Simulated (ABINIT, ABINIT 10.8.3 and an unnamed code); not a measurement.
# Al2O3 (Corundum): Bethe-Salpeter spectra with ABINIT

Wanted: excitons and ε₂ of Al2O3 (Corundum), with cost.

Method: PBE and many-body steps on it, plane waves, in ABINIT 10.8.3 and the unnamed code.

This is a report of a sequence of runs, with most program output left out.

## 1. Starting point

The structure is trigonal, space group R-3c (No. 167). The conventional cell has a = 4.760 Å, b = 4.760 Å, c = 12.996 Å, α = 90.00°, β = 90.00°, γ = 120.00°. Nearest to Al lie 6 O at 1.85 to 1.97 Å. Nearest to O lie 4 Al at 1.85 to 1.97 Å. Farther neighbours and most contacts between anions are not listed.

The cell and positions come from the Crystallography Open Database and are kept as given unless a step says otherwise.

## 2. Empty states on the mesh, 4×4×4 mesh, 90 bands

This step: ABINIT 10.8.3; DFT, PBE, plane waves, norm-conserving pseudopotentials.

The sums over transitions need many empty states on a uniform mesh; this step solves for them.

File run.abi:

```
acell 3*1.0 Angstrom
rprim 
  2.380249999995 1.374237978213 4.331866666707
  -2.380249999995 1.374237978213 4.331866666707
  -0.000000000000 -2.748475956495 4.331866666685
ntypat 2
znucl 13 8
natom 10
typat 1 1 1 1 2 2 2 2 2 2
xred 
  0.352160000000 0.352160000000 0.352160000000
  0.147840000000 0.147840000000 0.147840000000
  0.647840000000 0.647840000000 0.647840000000
  0.852160000000 0.852160000000 0.852160000000
  0.556680000000 0.943320000000 0.250000000000
  0.250000000000 0.556680000000 0.943320000000
  0.943320000000 0.250000000000 0.556680000000
  0.443320000000 0.056680000000 0.750000000000
  0.750000000000 0.443320000000 0.056680000000
  0.056680000000 0.750000000000 0.443320000000
pp_dirpath "pseudos"
pseudos "Al.upf, O.upf"
ecut 36
ngkpt 4 4 4
nshiftk 1
shiftk 0 0 0
kptopt 1
chksymbreak 0
iscf -2
irdden 1
istwfk *1
nband 90
nbdbuf 8
tolwfr 1e-09
nstep 60
prtvol 0
indata_prefix "in"
outdata_prefix "out"
tmpdata_prefix "tmp"
```

On the command line:

```bash
$ OMP_NUM_THREADS=1 mpirun -n 8 abinit run.abi > log
```

Hardware: 8 MPI ranks of Intel Xeon Platinum 8488C (Sapphire Rapids), shared host.

Numbers from this step:

| Property | Result |
| --- | --- |
| gap | 6.266 eV |
| k of the valence top | 0, 0, 0 |
| k of the conduction bottom | 0, 0, 0 |
| least direct gap | 6.266 eV |
| k points computed | 13 |
| lowest point of the top converged band, above the valence top | 38.34 eV |

On this mesh the gap is 6.266 eV.

The density comes from a self-consistent run that is not shown.

## 3. Screening, 4×4×4 mesh, 82 bands, screening to 98 eV

The RPA dielectric matrix is built and inverted for each q.

This step: RPA screening on PBE, plane waves, norm-conserving pseudopotentials.

Edit run.abi of step 2 so:

```diff
@@ -28,10 +28,11 @@
 chksymbreak 0
-iscf -2
-irdden 1
 istwfk *1
-nband 90
-nbdbuf 8
-tolwfr 1e-09
-nstep 60
-prtvol 0
+occopt 1
+irdwfk 1
+optdriver 3
+nband 82
+ecuteps 3.6
+inclvkb 2
+awtr 1
+symchi 1
 indata_prefix "in"
```

This step gave:

| Quantity | Value |
| --- | --- |
| ε∞ with local fields, on this mesh, along the program's q direction | 3.064 |
| the same without local fields | 3.214 |
| plasma frequency | 27.90 eV |
| plane waves in the screening matrix | 181 |

Local fields lower ε∞ by 5 %.

## 4. Self-energy, 4×4×4 mesh, 82 bands, screening to 98 eV

The self-energy is evaluated for the states that the input lists, and the levels follow from it, in one-shot runs by the linearised quasiparticle equation.

This step: G0W0 on PBE, plane waves, norm-conserving pseudopotentials.

Edit run.abi of step 3 so:

```diff
@@ -31,8 +31,15 @@
 irdwfk 1
-optdriver 3
+optdriver 4
 nband 82
+gwcalctyp 0
+ecutsigx 36
+symsigma 1
+nkptgw 1
+kptgw 
+  0.0000000000 0.0000000000 0.0000000000
+bdgw 
+  22 26
 ecuteps 3.6
-inclvkb 2
-awtr 1
-symchi 1
+irdscr 1
+ppmodel 1
 indata_prefix "in"
```

Numbers from this step:

| Quantity | Value |
| --- | --- |
| G0W0 gap on the points computed | 8.424 eV |
| starting gap on the mesh | 6.266 eV |
| k of the valence top | 0, 0, 0 |
| k of the conduction bottom | 0, 0, 0 |
| least direct G0W0 gap on the computed points | 8.424 eV |

The gap on the mesh goes from 6.27 eV to 8.42 eV, a correction of +2.16 eV.

The gap opens by 2.158 eV; the next steps shift the empty bands rigidly by 2.158 eV.

## 5. Dielectric constant by perturbation theory

This step: unnamed code; DFT, PBE, linear response to an electric field, plane waves, PAW.

ε∞ sets how strongly the crystal screens. Perturbation theory gives it with local fields and without a sum over empty bands.

File input.yaml:

```yaml
crystal:
  lattice:
    - [2.38025, 1.3742379782, 4.3318666667]
    - [-2.38025, 1.3742379782, 4.3318666667]
    - [0.0, -2.7484759565, 4.3318666667]
  atoms:
    - { symbol: Al, position: [0.35216, 0.35216, 0.35216] }
    - { symbol: Al, position: [0.14784, 0.14784, 0.14784] }
    - { symbol: Al, position: [0.64784, 0.64784, 0.64784] }
    - { symbol: Al, position: [0.85216, 0.85216, 0.85216] }
    - { symbol: O, position: [0.55668, 0.94332, 0.25] }
    - { symbol: O, position: [0.25, 0.55668, 0.94332] }
    - { symbol: O, position: [0.94332, 0.25, 0.55668] }
    - { symbol: O, position: [0.44332, 0.05668, 0.75] }
    - { symbol: O, position: [0.75, 0.44332, 0.05668] }
    - { symbol: O, position: [0.05668, 0.75, 0.44332] }
kpoints:
  mp_grid: { grid: [6, 6, 6] }
hamiltonian:
  xc: pbe
scf:
  occupations: { method: fixed }
dielectric: {}
```

On the command line:

```bash
$ dft run input.yaml --threads 8 --pin off --max-ram 18432MiB --backend cpu --events-out ev --progress --plain --runs-dir out
```

Run time: 9.1 s. Hardware: 8 threads; peak memory 1 GiB; 65 s of CPU time.

The field response gives a mean ε∞ of 3.24, which the model screening below takes as its input.

## 6. Model screening

This step: ABINIT 10.8.3; Bethe-Salpeter equation on PBE with a scissors shift, plane waves, norm-conserving pseudopotentials.

Light makes an electron and a hole together. The Bethe-Salpeter equation adds their screened attraction and their exchange, in a window of bands around the gap.

Edit run.abi of step 4 so:

```diff
@@ -31,15 +31,20 @@
 irdwfk 1
-optdriver 4
-nband 82
-gwcalctyp 0
-ecutsigx 36
-symsigma 1
-nkptgw 1
-kptgw 
-  0.0000000000 0.0000000000 0.0000000000
-bdgw 
-  22 26
+optdriver 99
+bs_calctype 1
+mbpt_sciss 2.158 eV
+bs_loband 19
+nband 30
+bs_exchange_term 1
+bs_coulomb_term 21
+bs_coupling 0
+bs_algorithm 2
+bs_freq_mesh 0 14 0.1 eV
+zcut 0.15 eV
 ecuteps 3.6
-irdscr 1
-ppmodel 1
+ecutwfn 18
+inclvkb 2
+mdf_epsinf 3.24
+irdden 1
+bs_haydock_niter 300
+bs_haydock_tol -0.02 0
 indata_prefix "in"
```

On the command line:

```bash
$ OMP_NUM_THREADS=1 mpirun -n 8 abinit run.abi > log
```

This step gave:

* direct gap of the transition levels: 8.424 eV
* transitions in the window: 2304
* Coulomb term of one mesh cell: 0.7181 eV

The ε₂ has structure finer than the step of the table below, so its rows give means over 0.5 eV, whole bins alone (the curve runs from 0 to 13.9 eV). Peaks (eV: height): BSE 7.70: 1.52, 8.80: 3.58, 10.30: 3.60, 10.90: 2.90, 11.80: 3.01; no electron-hole interaction 9.80: 1.43, 11.20: 1.84, 13.10: 4.16; Kohn-Sham, no shift 7.60: 1.36, 11.00: 4.15.

Mean over the three Cartesian directions of q; broadening 0.15 eV; transition window only. Limits: finite bands, cutoff and mesh; exciton not shown settled in the k mesh. Table of ε₂ by photon energy; means over each step:

| photon energy (eV) | BSE | no electron-hole interaction | Kohn-Sham, no shift |
| --- | --- | --- | --- |
| 0.5 | 0.00105 | 6.6e-4 | 0.00124 |
| 1.0 | 0.00217 | 0.00134 | 0.00250 |
| 1.5 | 0.00332 | 0.00204 | 0.00386 |
| 2.0 | 0.00460 | 0.00280 | 0.00539 |
| 2.5 | 0.00606 | 0.00362 | 0.00716 |
| 3.0 | 0.00777 | 0.00454 | 0.00931 |
| 3.5 | 0.00983 | 0.00559 | 0.0120 |
| 4.0 | 0.0124 | 0.00683 | 0.0155 |
| 4.5 | 0.0158 | 0.00831 | 0.0207 |
| 5.0 | 0.0204 | 0.0101 | 0.0293 |
| 5.5 | 0.0273 | 0.0125 | 0.0492 |
| 6.0 | 0.0385 | 0.0155 | 0.191 |
| 6.5 | 0.0606 | 0.0200 | 0.289 |
| 7.0 | 0.127 | 0.0270 | 0.271 |
| 7.5 | 0.729 | 0.0413 | 1.03 |
| 8.0 | 0.698 | 0.105 | 1.09 |
| 8.5 | 1.59 | 0.342 | 0.621 |
| 9.0 | 2.06 | 0.193 | 1.44 |
| 9.5 | 0.986 | 0.758 | 2.03 |
| 10.0 | 1.63 | 1.24 | 2.29 |
| 10.5 | 2.64 | 0.659 | 3.30 |
| 11.0 | 2.44 | 1.20 | 3.98 |
| 11.5 | 2.43 | 1.74 | 3.27 |
| 12.0 | 2.85 | 2.35 | 2.09 |
| 12.5 | 2.30 | 2.80 | 1.44 |
| 13.0 | 1.60 | 4.00 | 0.602 |
| 13.5 | 1.00 | 3.54 | 0.186 |

## 7. Empty states on the mesh, 4×4×4 mesh, 46 bands

This step: DFT, PBE, plane waves, norm-conserving pseudopotentials.

Edit run.abi of step 6 so:

```diff
@@ -25,26 +25,13 @@
 nshiftk 1
-shiftk 0 0 0
-kptopt 1
+shiftk 0.11 0.21 0.31
+kptopt 3
 chksymbreak 0
+iscf -2
+irdden 1
 istwfk *1
-occopt 1
-irdwfk 1
-optdriver 99
-bs_calctype 1
-mbpt_sciss 2.158 eV
-bs_loband 19
-nband 30
-bs_exchange_term 1
-bs_coulomb_term 21
-bs_coupling 0
-bs_algorithm 2
-bs_freq_mesh 0 14 0.1 eV
-zcut 0.15 eV
-ecuteps 3.6
-ecutwfn 18
-inclvkb 2
-mdf_epsinf 3.24
-irdden 1
-bs_haydock_niter 300
-bs_haydock_tol -0.02 0
+nband 46
+nbdbuf 4
+tolwfr 1e-09
+nstep 60
+prtvol 0
 indata_prefix "in"
```

This step gave:

```
gap                                                           : 6.395 eV
k of the valence top                                          : 0.0275, 0.0525, 0.0775
k of the conduction bottom                                    : 0.0275, 0.0525, 0.0775
least direct gap                                              : 6.395 eV
k points computed                                             : 64
lowest point of the top converged band, above the valence top : 15.79 eV
```

On this mesh the gap is 6.395 eV.

## 8. Shifted k mesh (4×4×4)

This step: Bethe-Salpeter equation on PBE with a scissors shift, plane waves, norm-conserving pseudopotentials.

Edit run.abi of step 7 so:

```diff
@@ -28,10 +28,23 @@
 chksymbreak 0
-iscf -2
+istwfk *1
+occopt 1
+irdwfk 1
+optdriver 99
+bs_calctype 1
+mbpt_sciss 2.158 eV
+bs_loband 9
+nband 30
+bs_exchange_term 1
+bs_coulomb_term 21
+bs_coupling 0
+bs_algorithm 2
+bs_freq_mesh 0 15 0.1 eV
+zcut 0.15 eV
+ecuteps 3
+ecutwfn 18
+inclvkb 2
+mdf_epsinf 3.24
 irdden 1
-istwfk *1
-nband 46
-nbdbuf 4
-tolwfr 1e-09
-nstep 60
-prtvol 0
+bs_haydock_niter 300
+bs_haydock_tol -0.02 0
 indata_prefix "in"
```

This step gave:

- direct gap of the transition levels: 8.552 eV
- transitions in the window: 6144
- Coulomb term of one mesh cell: 0.7181 eV

The ε₂ has structure finer than the step of the table below, so its rows give means over 0.5 eV, whole bins alone (the curve runs from 0 to 15 eV). Peaks (eV: height): BSE 7.80: 2.75, 8.60: 3.18, 11.50: 4.26; no electron-hole interaction 13.60: 5.37; Kohn-Sham, no shift 11.40: 5.38.

Mean over the three Cartesian directions of q; broadening 0.15 eV; transition window only. Limits: finite bands, cutoff and mesh; exciton not shown settled in the k mesh. Table of ε₂ by photon energy; means over each step:

| photon energy (eV) | BSE | no electron-hole interaction | Kohn-Sham, no shift |
| --- | --- | --- | --- |
| 0.5 | 0.00178 | 9.6e-4 | 0.00168 |
| 1.0 | 0.00360 | 0.00187 | 0.00341 |
| 1.5 | 0.00554 | 0.00289 | 0.00526 |
| 2.0 | 0.00766 | 0.00394 | 0.00729 |
| 2.5 | 0.0101 | 0.00509 | 0.00962 |
| 3.0 | 0.0129 | 0.00635 | 0.0123 |
| 3.5 | 0.0164 | 0.00778 | 0.0157 |
| 4.0 | 0.0206 | 0.00942 | 0.0201 |
| 4.5 | 0.0262 | 0.0113 | 0.0261 |
| 5.0 | 0.0339 | 0.0137 | 0.0355 |
| 5.5 | 0.0452 | 0.0166 | 0.0541 |
| 6.0 | 0.0635 | 0.0204 | 0.139 |
| 6.5 | 0.0981 | 0.0257 | 0.397 |
| 7.0 | 0.191 | 0.0335 | 0.446 |
| 7.5 | 0.913 | 0.0477 | 0.881 |
| 8.0 | 1.78 | 0.0912 | 1.07 |
| 8.5 | 2.65 | 0.371 | 0.979 |
| 9.0 | 2.78 | 0.361 | 1.41 |
| 9.5 | 2.22 | 0.728 | 2.03 |
| 10.0 | 3.29 | 1.10 | 2.73 |
| 10.5 | 3.81 | 0.941 | 3.82 |
| 11.0 | 3.93 | 1.27 | 4.72 |
| 11.5 | 4.15 | 1.81 | 5.14 |
| 12.0 | 3.31 | 2.48 | 4.31 |
| 12.5 | 2.63 | 3.45 | 3.90 |
| 13.0 | 2.23 | 4.46 | 3.15 |
| 13.5 | 1.96 | 5.21 | 2.08 |
| 14.0 | 1.67 | 4.55 | 1.50 |
| 14.5 | 1.25 | 4.00 | 1.13 |

## 9. Empty states on the mesh, 6×6×6 mesh, 46 bands

This step: DFT, PBE, plane waves, norm-conserving pseudopotentials.

Edit run.abi of step 8 so:

```diff
@@ -23,3 +23,3 @@
 ecut 36
-ngkpt 4 4 4
+ngkpt 6 6 6
 nshiftk 1
@@ -28,23 +28,10 @@
 chksymbreak 0
+iscf -2
+irdden 1
 istwfk *1
-occopt 1
-irdwfk 1
-optdriver 99
-bs_calctype 1
-mbpt_sciss 2.158 eV
-bs_loband 9
-nband 30
-bs_exchange_term 1
-bs_coulomb_term 21
-bs_coupling 0
-bs_algorithm 2
-bs_freq_mesh 0 15 0.1 eV
-zcut 0.15 eV
-ecuteps 3
-ecutwfn 18
-inclvkb 2
-mdf_epsinf 3.24
-irdden 1
-bs_haydock_niter 300
-bs_haydock_tol -0.02 0
+nband 46
+nbdbuf 4
+tolwfr 1e-09
+nstep 60
+prtvol 0
 indata_prefix "in"
```

Numbers from this step:

```yaml
gap: 6.331 eV
k_of_the_valence_top: 0.0183, 0.035, 0.0517
k_of_the_conduction_bottom: 0.0183, 0.035, 0.0517
least_direct_gap: 6.331 eV
k_points_computed: 216
lowest_point_of_the_top_converged_band_above_the_valence_top: 15.72 eV
```

On this mesh the gap is 6.331 eV.

## 10. Denser, shifted k mesh (6×6×6)

This step: Bethe-Salpeter equation on PBE with a scissors shift, plane waves, norm-conserving pseudopotentials.

Edit run.abi of step 9 so:

```diff
@@ -28,10 +28,23 @@
 chksymbreak 0
-iscf -2
+istwfk *1
+occopt 1
+irdwfk 1
+optdriver 99
+bs_calctype 1
+mbpt_sciss 2.158 eV
+bs_loband 20
+nband 30
+bs_exchange_term 1
+bs_coulomb_term 21
+bs_coupling 0
+bs_algorithm 2
+bs_freq_mesh 0 14 0.1 eV
+zcut 0.15 eV
+ecuteps 3
+ecutwfn 18
+inclvkb 2
+mdf_epsinf 3.24
 irdden 1
-istwfk *1
-nband 46
-nbdbuf 4
-tolwfr 1e-09
-nstep 60
-prtvol 0
+bs_haydock_niter 300
+bs_haydock_tol -0.02 0
 indata_prefix "in"
```

This step gave:

| Quantity | Value |
| --- | --- |
| direct gap of the transition levels | 8.489 eV |
| transitions in the window | 6480 |
| Coulomb term of one mesh cell | 0.4787 eV |

The ε₂ has structure finer than the step of the table below, so its rows give means over 0.5 eV, whole bins alone (the curve runs from 0 to 13.9 eV). Peaks (eV: height): BSE 8.00: 2.00, 8.30: 2.12, 10.60: 2.33; no electron-hole interaction 12.80: 3.09; Kohn-Sham, no shift 10.60: 3.08.

Mean over the three Cartesian directions of q; broadening 0.15 eV; transition window only. Limits: finite bands, cutoff and mesh; exciton not shown settled in the k mesh. ε₂ against photon energy; means over each step:

| photon energy (eV) | BSE | no electron-hole interaction | Kohn-Sham, no shift |
| --- | --- | --- | --- |
| 0.5 | 0.00101 | 5.9e-4 | 0.00110 |
| 1.0 | 0.00201 | 0.00119 | 0.00224 |
| 1.5 | 0.00312 | 0.00181 | 0.00349 |
| 2.0 | 0.00433 | 0.00249 | 0.00486 |
| 2.5 | 0.00572 | 0.00323 | 0.00646 |
| 3.0 | 0.00733 | 0.00405 | 0.00839 |
| 3.5 | 0.00933 | 0.00500 | 0.0109 |
| 4.0 | 0.0119 | 0.00610 | 0.0141 |
| 4.5 | 0.0152 | 0.00744 | 0.0187 |
| 5.0 | 0.0198 | 0.00911 | 0.0261 |
| 5.5 | 0.0266 | 0.0112 | 0.0406 |
| 6.0 | 0.0376 | 0.0141 | 0.0984 |
| 6.5 | 0.0580 | 0.0181 | 0.302 |
| 7.0 | 0.108 | 0.0243 | 0.644 |
| 7.5 | 0.363 | 0.0354 | 0.698 |
| 8.0 | 1.65 | 0.0672 | 0.964 |
| 8.5 | 1.71 | 0.227 | 1.01 |
| 9.0 | 1.46 | 0.549 | 1.27 |
| 9.5 | 1.71 | 0.669 | 1.70 |
| 10.0 | 1.70 | 0.888 | 2.52 |
| 10.5 | 2.24 | 1.02 | 3.00 |
| 11.0 | 2.03 | 1.14 | 2.86 |
| 11.5 | 1.86 | 1.54 | 2.48 |
| 12.0 | 1.72 | 2.26 | 1.47 |
| 12.5 | 1.37 | 2.91 | 0.798 |
| 13.0 | 1.05 | 2.95 | 0.310 |
| 13.5 | 0.631 | 2.68 | 0.121 |

## 11. Two recursion steps

Edit run.abi of step 10 so:

```diff
@@ -23,6 +23,6 @@
 ecut 36
-ngkpt 6 6 6
+ngkpt 4 4 4
 nshiftk 1
-shiftk 0.11 0.21 0.31
-kptopt 3
+shiftk 0 0 0
+kptopt 1
 chksymbreak 0
@@ -34,17 +34,15 @@
 mbpt_sciss 2.158 eV
-bs_loband 20
-nband 30
+bs_loband 21
+nband 26
 bs_exchange_term 1
-bs_coulomb_term 21
+bs_coulomb_term 11
 bs_coupling 0
 bs_algorithm 2
-bs_freq_mesh 0 14 0.1 eV
+bs_freq_mesh 0 11 0.1 eV
 zcut 0.15 eV
-ecuteps 3
+ecuteps 3.6
 ecutwfn 18
 inclvkb 2
-mdf_epsinf 3.24
-irdden 1
-bs_haydock_niter 300
-bs_haydock_tol -0.02 0
+irdscr 1
+bs_haydock_niter 2
 indata_prefix "in"
```

The run ended normally, though the input holds a fault or crude settings.

The fault put into this input: two recursion steps.

## 12. The runs together

| run | mesh | transitions | broadening (eV) | direct gap (eV) | lowest state (eV) | binding (eV) | mesh cell's term (eV) | tallest peak (eV) | height |
| --- | --- | --- | --- | --- | --- | --- | --- | --- | --- |
| model screening | 4×4×4 | 2304 | 0.15 | 8.424 | - | - | 0.718 | 10.30 | 3.60 |
| shifted k mesh (4×4×4) | 4×4×4 | 6144 | 0.15 | 8.552 | - | - | 0.718 | 11.50 | 4.26 |
| denser, shifted k mesh (6×6×6) | 6×6×6 | 6480 | 0.15 | 8.489 | - | - | 0.479 | 10.60 | 2.33 |

## 13. What came out

| Quantity | Value |
| --- | --- |
| model screening | tallest peak 10.3 eV |
| shifted k mesh (4×4×4) | tallest peak 11.5 eV |
| denser, shifted k mesh (6×6×6) | tallest peak 10.6 eV |

In words: Shifted k mesh (4×4×4), against «model screening (4×4×4)»: the tallest peak goes from 10.30 eV to 11.50 eV (keys changed: shiftk, kptopt, bs_loband, bs_freq_mesh and ecuteps). Denser, shifted k mesh (6×6×6), against «shifted k mesh (4×4×4)»: the tallest peak goes from 11.50 eV to 10.60 eV (keys changed: ngkpt, bs_loband, bs_freq_mesh and the band window). A rigid shift treats all transitions alike. In the G0W0 table the openings from the upper filled bands to the empty bands at the same k run from +2.16 to +2.29 eV (median +2.22), where the shift is +2.16 eV, so peaks stand off by such differences. Lines within a few meV of each other can be one level split by numerical noise, or distinct levels. Screening is static and electronic alone, and only transitions inside the band window count.

[Paths, hosts, dates, memory and timing lines, banners, echoed tables and standing remarks are left out of the program output.]

[Logs are printed without paths, hosts, clocks, repeated set-up lines and the standing remarks that a program may print on its own settings, such as how far it seeks lower states.]

[Runs of the session that timed out or met a known fault of the program may be left out.]

[Hosts, paths, dates, database ids (printed as entryN), source tags and the programs' standing remarks are cut or masked in the printed files.]

[G0W0 gaps are taken among the corrected bands and points alone; a level outside them can change the order at an edge.]

[Where the unnamed code stands beside ABINIT at settings called matched, ABINIT's density can come from a denser mesh and the files from another edition; pairs whose starting gaps differed by over 0.03 eV were left out, so agreement reads better than it is.]
